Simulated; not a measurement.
# Which site? Sn in place of Ge in amorphous Si0.9Ge0.1 (122 atoms)

Aim: make Sn in place of Ge at several sites of amorphous Si0.9Ge0.1 (122 atoms), relax each, and compare their energies.

Program: an electronic-structure code. Level of theory: Kohn-Sham DFT, PBE, PAW (set soft_2), plane waves. Results are calculated unless marked as measured.

### Step 1. Starting point

The cell holds 122 atoms: 110 Si and 12 Ge. Its edges and angles: a = 13.617 Å, b = 13.617 Å, c = 13.617 Å, α = 90.0°, β = 90.0°, γ = 90.0°. 122 atoms (110 Si, 12 Ge) placed at random at 2.6 g/cm³, melted at 3500 K for 10 ps at fixed volume with the Tersoff potential (Tersoff, Phys. Rev. B 39, 5566 (1989)). Quenched from 3100 K to 500 K at 200 K/ps and fixed volume, annealed at 1200 K for 50 ps, held 5 ps.

Limits known from the start: The quench rate of 200 K/ps is many orders above laboratory rates, so the cell is likely richer in defects and strain than a real sample. The starting topology of bonds comes from the classical model, and needn't be the one that DFT or experiment would give. Only the Γ point is sampled, in a cell whose shortest periodic width is 14 Å.

### Step 2. Single point at the start

A single point comes first, to see the forces before anything moves.

The input, input.yaml:

```yaml
crystal:
  lattice:
    - [13.6169, 0.0, 0.0]
    - [0.0, 13.6169, 0.0]
    - [0.0, 0.0, 13.6169]
  atoms:
    - { symbol: Si, position: [0.602, 0.54251, 0.06878] }
    - { symbol: Si, position: [0.97, 0.29914, 0.23991] }
    - { symbol: Si, position: [0.51134, 0.74648, 0.51514] }
    - { symbol: Si, position: [0.25599, 0.75685, 0.62712] }
    - { symbol: Si, position: [0.6681, 0.44258, 0.62138] }
    - { symbol: Si, position: [0.57047, 0.91002, 0.34031] }
    - { symbol: Si, position: [0.18108, 0.62588, 0.31438] }
    - { symbol: Si, position: [0.50468, 0.94757, 0.70916] }
    - { symbol: Si, position: [0.26598, 0.77107, 0.35026] }
    - { symbol: Si, position: [0.29352, 0.56964, 0.19327] }
    - { symbol: Si, position: [0.43104, 0.71811, 0.3605] }
    - { symbol: Si, position: [0.73495, 0.59528, 0.59759] }
    - { symbol: Si, position: [0.11549, 0.0661, 0.36804] }
    - { symbol: Si, position: [0.64997, 0.8935, 0.13296] }
    - { symbol: Si, position: [0.72329, 0.87013, 0.57977] }
    - { symbol: Si, position: [0.96108, 0.68755, 0.46491] }
    - { symbol: Si, position: [0.42999, 0.53914, 0.29668] }
    - { symbol: Si, position: [0.29878, 0.20879, 0.01199] }
    - { symbol: Si, position: [0.41578, 0.37175, 0.22454] }
    - { symbol: Si, position: [0.1595, 0.2317, 0.58953] }
    - { symbol: Si, position: [0.00081, 0.57791, 0.33889] }
    - { symbol: Si, position: [0.4807, 0.71827, 0.83022] }
    - { symbol: Si, position: [0.72925, 0.59132, 0.81797] }
    - { symbol: Si, position: [0.71161, 0.74186, 0.71238] }
    - { symbol: Si, position: [0.19512, 0.01428, 0.93644] }
    - { symbol: Si, position: [0.97269, 0.65328, 0.74904] }
    - { symbol: Si, position: [0.42254, 0.24465, 0.69825] }
    - { symbol: Si, position: [0.8925, 0.06093, 0.04102] }
    - { symbol: Si, position: [0.96571, 0.61587, 0.17386] }
    - { symbol: Si, position: [0.41567, 0.09075, 0.93907] }
    - { symbol: Si, position: [0.32989, 0.91792, 0.70204] }
    - { symbol: Si, position: [0.55618, 0.92364, 0.53237] }
    [... 84 atom lines left out ...]
    - { symbol: Ge, position: [0.83254, 0.28813, 0.95776] }
    - { symbol: Ge, position: [0.95548, 0.87013, 0.46438] }
    - { symbol: Ge, position: [0.8613, 0.9737, 0.57651] }
    - { symbol: Ge, position: [0.03975, 0.87406, 0.17787] }
    - { symbol: Ge, position: [0.81477, 0.30053, 0.46971] }
    - { symbol: Ge, position: [0.14591, 0.2937, 0.19834] }
kpoints:
  mp_grid: { grid: [1, 1, 1] }
hamiltonian:
  xc: pbe
scf:
  occupations: { method: gaussian, width: 0.025 }
output:
  forces: true
```

Launch:

```bash
dft run input.yaml --threads 4 --pin off --max-ram 8192MiB --backend cpu --events-out ev --progress --plain --runs-dir out
```

Numbers of over 12 decimals in the logs are rounded to 6 here.

Output:

```text
[...]
Pseudopotentials: kind: paw
Pseudopotential: Si, paw, valence charge 4, recommended cutoff 420 eV (normal), Si.paw
Pseudopotential: Ge, paw, valence charge 14, recommended cutoff 420 eV (normal), Ge.paw
[... 5 lines on functional and potentials left out ...]
Crystal: 122 atoms, lattice volume = 2524.845 Å³
Basis set: ecut = 420 eV, 49317 PW (Γ), exchange–correlation on 192×192×192 points (8 copies of the dense FFT grid, shifted against one another)
Bands: 426, of which v1, the nominal top of the filled ones, is band 304 counted from 1 (303 counted from 0)
Symmetry: 1 space group operations
Space group: P1 (ITA 1), of the structure as read, at distance tolerance 1.4e-4 Å
k-points: 1
[... 5 lines on functional and potentials left out ...]
Initial density: superposition of atomic densities (neutral atoms: chi_scale 0, normalization atom), corrected by the library's trained network
Initial wavefunctions: pseudopotential atomic-orbital guess
[...]
SCF iter   1: F=—  HF=-121437.863047 eV  |F-HF|=—  |Δ(HF+E_count)|=         —  Δρ=3.89e-3  dr2=1.69e0  ethr=1.77e-3  ⟨swp⟩=6.0  Hψ=1863  notcnv=0  defer=47
preconditioner: auto → Resta (q_TF=auto, 2.152 Å⁻¹)  ε∞=5.8  [insulator: Δε(μ)=0.050 eV  Ē_g=7.467 eV  σ=0.025 eV  W_gap=0.84  n_scr=436 (ndim 8)  ℏωp=16.3 eV  f_vac=0.003  D(μ)=33.35/eV (n_scr^D=170)  ε∞_Penn≈5.8]
[...]
SCF iter  10: F=—  HF=-121437.675482 eV  |F-HF|=—  |Δ(HF+E_count)|=   3.46e-7  Δρ=2.12e-6  dr2=4.37e-7  ethr=2.71e-10  ⟨swp⟩=2.0  Hψ=619  notcnv=0  defer=111
SCF iter  11: F=-121437.675482 eV  HF=-121437.675482 eV  |F-HF|=1.72e-8  |Δ(HF+E_count)|=   1.85e-7  Δρ=7.80e-7  dr2=8.28e-8  ethr=1.64e-11  ⟨swp⟩=2.0  Hψ=1288  notcnv=0
SCF 1 converged in 11 iterations: F = -121437.675482 eV  dr2 = 8.28e-8
[...]
SCF converged after 11 iterations
Free energy (F): -121437.675482 eV
Harris-Foulkes:  -121437.675482 eV  (|F-HF|=1.72e-8)
Internal energy: -121437.650683 eV  (E = F + TS)
E sigma→0 (E₀):  -121437.663083 eV
Entropy (-TS):   -0.024799 eV (-0.203 meV/atom)
Fermi energy:    6.484971 eV
--- Per-component energies (eV) ---
[...]
Σ components = -121437.675482   (vs F -121437.675482, Δ=0.00e0)
--- Forces (eV/Å), atoms counted from 1 ---
  atom   1  Si    -0.53689427    -0.48534321    -0.45463832
  atom   2  Si    -0.06108720    -1.03054007    -0.52702942
  atom   3  Si     0.74621552    -0.20086181    -0.79975182
  atom   4  Si     0.70447371     0.61811742     0.61503165
[...]
atom 122  Ge     0.06127682     0.52632238    -0.15156768
  max |Σ_I F_I| component: 2.92e-5 eV/Å
```

It took 33 s on 4 threads of Arm Neoverse V1, shared host; peak memory 3.1 GiB.

In the SCF lines HF is the Harris–Foulkes energy and dr2 the Hartree energy of the density residual, in eV; the loop may stop once dr2 is under the threshold and the program's other checks hold. Hψ counts applications of the Hamiltonian.

The r.m.s. force at the start is 0.53 eV/Å.

### Step 3. Relaxation

The atoms are relaxed in the fixed cell, aiming at the force tolerance of the input.

The input, input.yaml:

```yaml
crystal:
  lattice:
    - [13.6169, 0.0, 0.0]
    - [0.0, 13.6169, 0.0]
    - [0.0, 0.0, 13.6169]
  atoms:
    [... the 122 atom lines of step 2 ...]
kpoints:
  mp_grid: { grid: [1, 1, 1] }
hamiltonian:
  xc: pbe
scf:
  occupations: { method: gaussian, width: 0.025 }
output:
  forces: true
relax:
  f_tol: 0.05
  max_steps: 120
```

Output:

```text
[...]
Crystal: 122 atoms, lattice volume = 2524.845 Å³
Basis set: ecut = 420 eV, 49317 PW (Γ), exchange–correlation on 192×192×192 points (8 copies of the dense FFT grid, shifted against one another)
Bands: 426, of which v1, the nominal top of the filled ones, is band 304 counted from 1 (303 counted from 0)
Symmetry: 1 space group operations
[...]
k-points: 1
[...]
SCF iter   1: F=—  HF=-121437.863048 eV  |F-HF|=—  |Δ(HF+E_count)|=         —  Δρ=3.89e-3  dr2=1.69e0  ethr=1.77e-3  ⟨swp⟩=6.0  Hψ=1863  notcnv=0  defer=47
[...]
SCF iter   6: F=—  HF=-121437.675421 eV  |F-HF|=—  |Δ(HF+E_count)|=   1.28e-4  Δρ=4.89e-5  dr2=3.90e-4  ethr=1.63e-7  ⟨swp⟩=2.0  Hψ=581  notcnv=0  defer=111
SCF iter   7: F=-121437.675463 eV  HF=-121437.675464 eV  |F-HF|=1.61e-6  |Δ(HF+E_count)|=   4.29e-5  Δρ=1.77e-5  dr2=3.83e-5  ethr=1.03e-8  ⟨swp⟩=3.0  Hψ=1121  notcnv=0
SCF 1 converged in 7 iterations: F = -121437.675463 eV  dr2 = 3.83e-5
[...]
relax step   1: F+E_penalty+E_count = -121437.67546277 eV  Δ(F+E_penalty+E_count) = +0.000e0 eV  max|allowed force component| = 1.794e0 eV/Å  Δτ_max = 0.0000 Å  (7 SCF iters, dr2 threshold 6.25e-5 eV, accepted)
[...]
relax step   2: F+E_penalty+E_count = -121442.57023930 eV  Δ(F+E_penalty+E_count) = -4.895e0 eV  max|allowed force component| = 7.494e-1 eV/Å  Δτ_max = 0.1949 Å  (6 SCF iters, dr2 threshold 1.00e-4 eV, accepted)
[...]
relax step   3: F+E_penalty+E_count = -121443.98389334 eV  Δ(F+E_penalty+E_count) = -1.414e0 eV  max|allowed force component| = 4.766e-1 eV/Å  Δτ_max = 0.1936 Å  (6 SCF iters, dr2 threshold 3.51e-5 eV, accepted)
relax step   4: F+E_penalty+E_count = -121444.24931984 eV  Δ(F+E_penalty+E_count) = -2.654e-1 eV  max|allowed force component| = 3.303e-1 eV/Å  Δτ_max = 0.1294 Å  (6 SCF iters, dr2 threshold 3.96e-5 eV, accepted)
relax step   5: F+E_penalty+E_count = -121444.49906006 eV  Δ(F+E_penalty+E_count) = -2.497e-1 eV  max|allowed force component| = 2.251e-1 eV/Å  Δτ_max = 0.2000 Å  (6 SCF iters, dr2 threshold 4.41e-5 eV, accepted)
relax step   6: F+E_penalty+E_count = -121444.72398265 eV  Δ(F+E_penalty+E_count) = -2.249e-1 eV  max|allowed force component| = 2.361e-1 eV/Å  Δτ_max = 0.1951 Å  (6 SCF iters, dr2 threshold 2.36e-5 eV, accepted)
relax step   7: F+E_penalty+E_count = -121444.95236399 eV  Δ(F+E_penalty+E_count) = -2.284e-1 eV  max|allowed force component| = 2.095e-1 eV/Å  Δτ_max = 0.1960 Å  (6 SCF iters, dr2 threshold 2.59e-5 eV, accepted)
relax step   8: F+E_penalty+E_count = -121445.17325586 eV  Δ(F+E_penalty+E_count) = -2.209e-1 eV  max|allowed force component| = 1.803e-1 eV/Å  Δτ_max = 0.1950 Å  (6 SCF iters, dr2 threshold 3.46e-5 eV, accepted)
relax step   9: F+E_penalty+E_count = -121445.39803546 eV  Δ(F+E_penalty+E_count) = -2.248e-1 eV  max|allowed force component| = 3.365e-1 eV/Å  Δτ_max = 0.1947 Å  (6 SCF iters, dr2 threshold 2.41e-5 eV, accepted)
relax step  10: F+E_penalty+E_count = -121445.53767816 eV  Δ(F+E_penalty+E_count) = -1.396e-1 eV  max|allowed force component| = 3.286e-1 eV/Å  Δτ_max = 0.1912 Å  (6 SCF iters, dr2 threshold 8.39e-5 eV, accepted)
relax step  11: F+E_penalty+E_count = -121445.65284880 eV  Δ(F+E_penalty+E_count) = -1.152e-1 eV  max|allowed force component| = 2.846e-1 eV/Å  Δτ_max = 0.1301 Å  (6 SCF iters, dr2 threshold 1.00e-4 eV, accepted)
relax step  12: F+E_penalty+E_count = -121445.81110195 eV  Δ(F+E_penalty+E_count) = -1.583e-1 eV  max|allowed force component| = 3.878e-1 eV/Å  Δτ_max = 0.1653 Å  (6 SCF iters, dr2 threshold 6.08e-5 eV, accepted)
relax step  13: F+E_penalty+E_count = -121445.96316998 eV  Δ(F+E_penalty+E_count) = -1.521e-1 eV  max|allowed force component| = 3.216e-1 eV/Å  Δτ_max = 0.1947 Å  (6 SCF iters, dr2 threshold 1.00e-4 eV, accepted)
relax step  14: F+E_penalty+E_count = -121446.02055910 eV  Δ(F+E_penalty+E_count) = -5.739e-2 eV  max|allowed force component| = 2.809e-1 eV/Å  Δτ_max = 0.1163 Å  (6 SCF iters, dr2 threshold 7.11e-5 eV, accepted)
relax step  15: F+E_penalty+E_count = -121446.07140605 eV  Δ(F+E_penalty+E_count) = -5.085e-2 eV  max|allowed force component| = 1.598e-1 eV/Å  Δτ_max = 0.1070 Å  (6 SCF iters, dr2 threshold 5.43e-5 eV, accepted)
relax step  16: F+E_penalty+E_count = -121446.11403545 eV  Δ(F+E_penalty+E_count) = -4.263e-2 eV  max|allowed force component| = 2.515e-1 eV/Å  Δτ_max = 0.0680 Å  (6 SCF iters, dr2 threshold 8.27e-6 eV, accepted)
relax step  17: F+E_penalty+E_count = -121446.20253467 eV  Δ(F+E_penalty+E_count) = -8.850e-2 eV  max|allowed force component| = 6.133e-1 eV/Å  Δτ_max = 0.1217 Å  (6 SCF iters, dr2 threshold 2.05e-5 eV, accepted)
relax step  18: F+E_penalty+E_count = -121446.38783148 eV  Δ(F+E_penalty+E_count) = -1.853e-1 eV  max|allowed force component| = 7.319e-1 eV/Å  Δτ_max = 0.1857 Å  (6 SCF iters, dr2 threshold 1.00e-4 eV, accepted)
relax step  19: F+E_penalty+E_count = -121446.57774703 eV  Δ(F+E_penalty+E_count) = -1.899e-1 eV  max|allowed force component| = 5.874e-1 eV/Å  Δτ_max = 0.1919 Å  (6 SCF iters, dr2 threshold 1.00e-4 eV, accepted)
relax step  20: F+E_penalty+E_count = -121446.71342514 eV  Δ(F+E_penalty+E_count) = -1.357e-1 eV  max|allowed force component| = 2.150e-1 eV/Å  Δτ_max = 0.1948 Å  (6 SCF iters, dr2 threshold 1.00e-4 eV, accepted)
relax step  21: F+E_penalty+E_count = -121446.75639208 eV  Δ(F+E_penalty+E_count) = -4.297e-2 eV  max|allowed force component| = 1.026e-1 eV/Å  Δτ_max = 0.1392 Å  (6 SCF iters, dr2 threshold 6.20e-6 eV, accepted)
[...]
relax step  22: F+E_penalty+E_count = -121446.76610662 eV  Δ(F+E_penalty+E_count) = -9.715e-3 eV  max|allowed force component| = 4.636e-2 eV/Å  Δτ_max = 0.0275 Å  (7 SCF iters, accepted)
SCF converged after 7 iterations
Free energy (F): -121446.766107 eV
[...]
Internal energy: -121446.766106 eV  (E = F + TS)
E sigma→0 (E₀):  -121446.766106 eV
Entropy (-TS):   -0.000000 eV (-0.000 meV/atom)
Fermi energy:    6.473990 eV
[...]
Σ components = -121446.766107   (vs F -121446.766107, Δ=0.00e0)
--- Forces (eV/Å), atoms counted from 1 ---
  atom   1  Si     0.00128024    -0.00129293    -0.00653511
  atom   2  Si     0.00587362    -0.04469385    -0.03741703
  atom   3  Si    -0.01556982    -0.02230574    -0.01908778
  atom   4  Si     0.01408052     0.00620493    -0.01160954
[...]
atom 122  Ge     0.00021786    -0.00080645     0.00531376
  max |Σ_I F_I| component: 3.76e-5 eV/Å
--- Relaxed structure (22 steps of the walk, 22 accepted, 0 SCFs on fresh bases) ---
  F+E_penalty+E_count = -121446.76610662 eV   max|allowed force component| = 4.636e-2 eV/Å
  atoms:
    - { symbol: Si, position: [0.583705, 0.529339, 0.058944] }
    - { symbol: Si, position: [0.955613, 0.317151, 0.257992] }
    - { symbol: Si, position: [0.495807, 0.737329, 0.503259] }
    - { symbol: Si, position: [0.261363, 0.770573, 0.637962] }
[...]
- { symbol: Ge, position: [0.118741, 0.310896, 0.194348] }
```

The job ended after 7.8 min (4 threads; peak memory 3.1 GiB).

The relaxation converged after 22 steps, 9.09 eV below its start, with a largest force component of 0.046 eV/Å.

(Part 1 of 3 ends here.)

[Logs are printed without paths, hosts, clocks, repeated set-up lines and the standing remarks that a program may print on its own settings, such as how far it seeks lower states.]

[Hosts, paths, dates, database ids (printed as entryN), source tags and the programs' standing remarks are cut or masked in the printed files.]
